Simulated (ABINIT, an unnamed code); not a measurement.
# Excitons of LiHS (Ama2): kernels and approximations, part 2 of 2

Wanted: excitons and ε₂ of LiHS (Ama2), with cost.

ABINIT 10.8.3 and the unnamed code; PBEsol and many-body steps on it, plane waves. Known limits of the many-body steps: not at the basis limit; coarse k mesh; bindings not settled in the k mesh.

So far. Step 8 (Dielectric constant by perturbation theory): The field response gives a mean ε∞ of 3.17, which the model screening below takes as its input. Step 10 (Empty states on the mesh, 2×4×4 mesh, 28 bands): On this mesh the gap is 3.598 eV.

**12. Empty states on the mesh, 4×4×4 mesh, 28 bands**

This step: DFT, PBEsol, plane waves, norm-conserving pseudopotentials.

Input file run.abi:

```
acell 3*1.0 Angstrom
rprim 
  6.156870000000 0.000000000000 0.000000000000
  0.000000000000 2.809205000000 2.757390000000
  0.000000000000 -2.809205000000 2.757390000000
ntypat 3
znucl 3 1 16
natom 6
typat 1 1 2 2 3 3
xred 
  0.500000000000 0.501660000000 0.501660000000
  0.000000000000 0.501660000000 0.501660000000
  0.250000000000 0.133090000000 0.983490000000
  0.750000000000 0.983490000000 0.133090000000
  0.750000000000 0.998760000000 0.475340000000
  0.250000000000 0.475340000000 0.998760000000
pp_dirpath "pseudos"
pseudos "Li.upf, H.upf, S.upf"
ecut 33
ngkpt 4 4 4
nshiftk 1
shiftk 0.11 0.21 0.31
kptopt 3
chksymbreak 0
iscf -2
irdden 1
istwfk *1
nband 28
nbdbuf 4
tolwfr 1e-09
nstep 60
prtvol 0
indata_prefix "in"
outdata_prefix "out"
tmpdata_prefix "tmp"
```

The run is started by

```console
OMP_NUM_THREADS=1 mpirun -n 4 abinit run.abi > log
```

This step gave:

* gap: 3.569 eV
* k of the valence top: 0.0275, 0.0525, 0.0775
* k of the conduction bottom: 0.0275, 0.0525, 0.0775
* least direct gap: 3.569 eV
* k points computed: 64
* lowest point of the top converged band, above the valence top: 13.25 eV

On this mesh the gap is 3.569 eV.

**13. Denser, shifted k mesh (4×4×4)**

This step: Bethe-Salpeter equation on PBEsol with a scissors shift, plane waves, norm-conserving pseudopotentials.

run.abi: that of step 12 with these lines changed.

```diff
@@ -24,10 +24,23 @@
 chksymbreak 0
-iscf -2
+istwfk *1
+occopt 1
+irdwfk 1
+optdriver 99
+bs_calctype 1
+mbpt_sciss 2.111 eV
+bs_loband 5
+nband 17
+bs_exchange_term 1
+bs_coulomb_term 21
+bs_coupling 0
+bs_algorithm 2
+bs_freq_mesh 0 12 0.1 eV
+zcut 0.15 eV
+ecuteps 3
+ecutwfn 16.5
+inclvkb 2
+mdf_epsinf 3.17
 irdden 1
-istwfk *1
-nband 28
-nbdbuf 4
-tolwfr 1e-09
-nstep 60
-prtvol 0
+bs_haydock_niter 300
+bs_haydock_tol -0.02 0
 indata_prefix "in"
```

This step gave:

```
direct gap of the transition levels : 5.680 eV
transitions in the window           : 2688
Coulomb term of one mesh cell       : 0.7062 eV
```

**14. Negative scissors**

run.abi: that of step 13 with these lines changed.

```diff
@@ -19,6 +19,6 @@
 ecut 33
-ngkpt 4 4 4
+ngkpt 2 2 2
 nshiftk 1
-shiftk 0.11 0.21 0.31
-kptopt 3
+shiftk 0 0 0
+kptopt 1
 chksymbreak 0
@@ -29,18 +29,15 @@
 bs_calctype 1
-mbpt_sciss 2.111 eV
-bs_loband 5
-nband 17
+mbpt_sciss -3.0 eV
+bs_loband 7
+nband 14
 bs_exchange_term 1
-bs_coulomb_term 21
+bs_coulomb_term 11
 bs_coupling 0
-bs_algorithm 2
-bs_freq_mesh 0 12 0.1 eV
+bs_algorithm 1
+bs_freq_mesh 0 3 0.05 eV
 zcut 0.15 eV
-ecuteps 3
+ecuteps 3.6
 ecutwfn 16.5
 inclvkb 2
-mdf_epsinf 3.17
-irdden 1
-bs_haydock_niter 300
-bs_haydock_tol -0.02 0
+irdscr 1
 indata_prefix "in"
```

The run ended normally, though the input holds a fault or crude settings.

The fault put into this input: negative scissors.

**15. The runs together**

```
                           run   mesh  transitions  broadening (eV)  direct gap (eV)  lowest state (eV)  binding (eV)  mesh cell's term (eV)  tallest peak (eV)  height
                      excitons  2×2×2          288             0.15            5.441              4.420         1.021                  1.200               6.90    11.6
    triplet (no exchange term)  2×2×2          128             0.15            5.441              4.208         1.233                  1.200                  -       -
           beyond Tamm-Dancoff  2×2×2          128             0.15            5.441              4.430         1.011                  1.200               6.20    10.6
               model screening  2×2×2          288             0.15            5.441                  -             -                  1.412               6.30    13.9
denser, shifted k mesh (2×4×4)  2×4×4         1344             0.15            5.709                  -             -                  0.890               7.80    7.74
denser, shifted k mesh (4×4×4)  4×4×4         2688             0.15            5.680                  -             -                  0.706               7.90    7.55
```

**16. Outcome**

| Quantity | Value |
| --- | --- |
| excitons | lowest state 4.420 eV (not settled in the k mesh) |
| triplet (no exchange term) | lowest state 4.208 eV (not settled in the k mesh) |
| beyond Tamm-Dancoff | lowest state 4.430 eV (not settled in the k mesh) |
| model screening | tallest peak 6.3 eV |
| denser, shifted k mesh (2×4×4) | tallest peak 7.8 eV |
| denser, shifted k mesh (4×4×4) | tallest peak 7.9 eV |

What this shows: On the 2×2×2 mesh the lowest exciton lies at 4.420 eV, 1.021 eV below the direct gap; one cell of the mesh carries a screened Coulomb term of 1.20 eV by a cubic estimate, rough for this lattice, so this binding is not shown settled. Triplet (no exchange term), against «excitons (2×2×2)»: the lowest state moves by −0.211 eV (keys changed: bs_loband, nband, bs_exchange_term and bs_freq_mesh). Triplets are dark. Beyond Tamm-Dancoff, against «excitons (2×2×2)»: the lowest state moves by +0.010 eV (keys changed: bs_loband, nband, bs_coupling and bs_freq_mesh). Model screening, against «excitons (2×2×2)»: the tallest peak goes from 6.90 eV to 6.30 eV (keys changed: bs_coulomb_term, bs_algorithm, irdscr, mdf_epsinf, irdden, bs_haydock_niter and bs_haydock_tol). Denser, shifted k mesh (2×4×4), against «model screening (2×2×2)»: the tallest peak goes from 6.30 eV to 7.80 eV (keys changed: ngkpt, shiftk, kptopt, nband, bs_freq_mesh, ecuteps and the band window). Denser, shifted k mesh (4×4×4), against «denser, shifted k mesh (2×4×4)»: the tallest peak goes from 7.80 eV to 7.90 eV (keys changed: ngkpt). For «beyond Tamm-Dancoff» the program prints the energy to 0.01 eV alone, so further digits and smaller shifts mean nothing. A rigid shift treats all transitions alike. In the G0W0 table the openings from the upper filled bands to the empty bands at the same k run from +2.11 to +2.29 eV (median +2.20), where the shift is +2.11 eV, so peaks stand off by such differences. Lines within a few meV of each other can be one level split by numerical noise, or distinct levels. Screening is static and electronic alone, and only transitions inside the band window count. The 2×2×2 mesh is coarse for this cell, which bears on the long-range parts of exchange and screening.

[Paths, hosts, dates, memory and timing lines, banners, echoed tables and standing remarks are left out of the program output.]

[Logs are printed without paths, hosts, clocks, repeated set-up lines and the standing remarks that a program may print on its own settings, such as how far it seeks lower states.]

[Runs of the session that timed out or met a known fault of the program may be left out.]

[Hosts, paths, dates, database ids (printed as entryN), source tags and the programs' standing remarks are cut or masked in the printed files.]

[G0W0 gaps are taken among the corrected bands and points alone; a level outside them can change the order at an edge.]

[Where the unnamed code stands beside ABINIT at settings called matched, ABINIT's density can come from a denser mesh and the files from another edition; pairs whose starting gaps differed by over 0.03 eV were left out, so agreement reads better than it is.]
